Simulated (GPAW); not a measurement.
# A GW run on SrGaGeH (P3m1) in GPAW, with inputs changed

What do changed inputs do to GW on SrGaGeH (P3m1)?

Program: GPAW 26.7.0. Level of theory: LDA and many-body steps on it, plane waves. Results are calculated unless marked as measured.

This is a report of a sequence of runs, with most program output left out.

## (1) The structure

The structure is trigonal, space group P3m1 (No. 156). Conventional cell: a = 4.250 Å, b = 4.250 Å, c = 5.021 Å, α = 90.00°, β = 90.00°, γ = 120.00°. Sr has 3 H at 2.50 Å nearest. Ga has 1 H at 1.76 Å and 3 Ge at 2.53 Å nearest. Nearest to Ge lie 3 Ga at 2.53 Å. Nearest to H lie 1 Ga at 1.76 Å and 3 Sr at 2.50 Å. Farther neighbours are not listed.

As a file:

```xyz
4
Lattice="4.2502 0.0000 0.0000 -2.1251 3.6808 0.0000 0.0000 0.0000 5.0207" Properties=species:S:1:pos:R:3 pbc="T T T"
Sr    0.0000    2.4539    0.0000
Ga    0.0000    0.0000    2.7950
Ge    2.1251    1.2269    2.1850
H     0.0000    0.0000    4.5523
```

The cell and positions come from the Crystallography Open Database and are kept as given unless a step says otherwise.

## (2) Base

This step: GPAW 26.7.0; G0W0 on LDA, plane waves, PAW.

G0W0 replaces the xc potential by the self-energy, built once from these orbitals. Only a window of levels is corrected, while the sums run over the empty bands that the input names.

run.py

```python
import json
import numpy as np
from gpaw.mpi import world
from gpaw.response.g0w0 import G0W0

gw = G0W0('full.gpw',
    filename='gw',
    kpts=[0, 1],
    bands=(7, 11),
    ecut=39,
    nbands=43,
    integrate_gamma='WS',
    ppa=True)
gw.calculate()
res = {mode: {k: v for k, v in r.items() if k != 'sigma_eskwn'}
       for mode, r in gw.all_results.items()}

if world.rank == 0:
    with open('result.json', 'w') as f:
        json.dump(res, f, default=lambda x: x.tolist())
```

Launch:

```bash
mpirun -n 4 gpaw python run.py
```

It took 7.8 s on 4 MPI ranks of Arm Neoverse V1, shared host; peak memory 1.1 GiB; 31 s of CPU time.

This step gave:

```
G0W0 gap on the points computed              : 1.168 eV
least direct G0W0 gap on the computed points : 1.168 eV
Z at the valence top                         : 0.7960
Z at the conduction bottom                   : 0.7938
starting gap on the mesh                     : 0.2190 eV
k of the valence top                         : 0, 0, 0.5
k of the conduction bottom                   : 0, 0, 0.5
```

The gap on the mesh goes from 0.22 eV to 1.17 eV, a correction of +0.95 eV.

## (3) Treatment of q = 0

run.py: that of step 2 with these lines changed.

```diff
@@ -9,5 +9,5 @@
     bands=(7, 11),
-    ecut=39,
-    nbands=43,
-    integrate_gamma='WS',
+    ecut=52,
+    nbands=66,
+    integrate_gamma='reciprocal',
     ppa=True)
```

Launch:

```bash
mpirun -n 4 gpaw python run.py
```

The job ended after 9.6 s (4 MPI ranks; peak memory 1.3 GiB).

This step gave:

```
G0W0 gap on the points computed              : 1.309 eV
least direct G0W0 gap on the computed points : 1.309 eV
Z at the valence top                         : 0.7948
Z at the conduction bottom                   : 0.7936
starting gap on the mesh                     : 0.2190 eV
k of the valence top                         : 0, 0, 0.5
k of the conduction bottom                   : 0, 0, 0.5
```

Against G0W0 in GPAW (3×3×2 mesh, 43 bands, screening to 39 eV, Godby-Needs plasmon pole), the gap moves by +0.141 eV.

## (4) Bands and relbands together

run.py: that of step 3 with these lines changed.

```diff
@@ -11,4 +11,5 @@
     nbands=66,
-    integrate_gamma='reciprocal',
-    ppa=True)
+    integrate_gamma='WS',
+    ppa=True,
+    relbands=(-1, 1))
 gw.calculate()
```

Launch:

```bash
mpirun -n 4 gpaw python run.py
```

Wall time 12 s (4 MPI ranks); peak memory 0.57 GiB.

The run stopped with an error after 12 s.

The program's words: ValueError: Use bands or relbands!

The fault put into this input: bands and relbands together.

## (5) Side by side

Times are wall times on 4 MPI ranks of Arm Neoverse V1, shared host, good to a factor of about two.

| run | mesh | bands | screening cutoff (eV) | DFT gap (eV) | gap on the mesh (eV) | direct (eV) | time |
| --- | --- | --- | --- | --- | --- | --- | --- |
| base | 3×3×2 | 43 | 39 | 0.219 | 1.168 | 1.168 | 7.8 s |
| treatment of q = 0 | 3×3×2 | 66 | 52 | 0.219 | 1.309 | 1.309 | 9.6 s |

## (6) Outcome

* base: 1.168 eV
* treatment of q = 0: 1.309 eV
* known limits: not at the basis limit; no spin-orbit coupling; coarse k mesh

What this shows: Treatment of q = 0: +0.141 eV against base (keys changed: ecut_chi, nbands and integrate_gamma; the shift is their joint effect). Bands and cutoff are finite, so the gap is not at the basis limit. The miss can reach some tenths of an eV and take either sign; the mesh is an error of its own. These stock PAW sets were not made for GW; the filled d or f shell of Ga and Ge lies in the frozen core, which bears on start and correction. In the G0W0 runs levels were corrected at 2 k points alone, so a gap called «on the mesh» is the least over those, and an edge elsewhere would be missed. The 3×3×2 mesh is coarse for this cell, which bears on the long-range parts of exchange and screening. The many-body steps are scalar-relativistic: spin-orbit coupling is not in them.

[Paths, hosts, dates, memory and timing lines, banners, echoed tables and standing remarks are left out of the program output.]

[Logs are printed without paths, hosts, clocks, repeated set-up lines and the standing remarks that a program may print on its own settings, such as how far it seeks lower states.]

[Runs of the session that timed out or met a known fault of the program may be left out.]

[Hosts, paths, dates, database ids (printed as entryN), source tags and the programs' standing remarks are cut or masked in the printed files.]
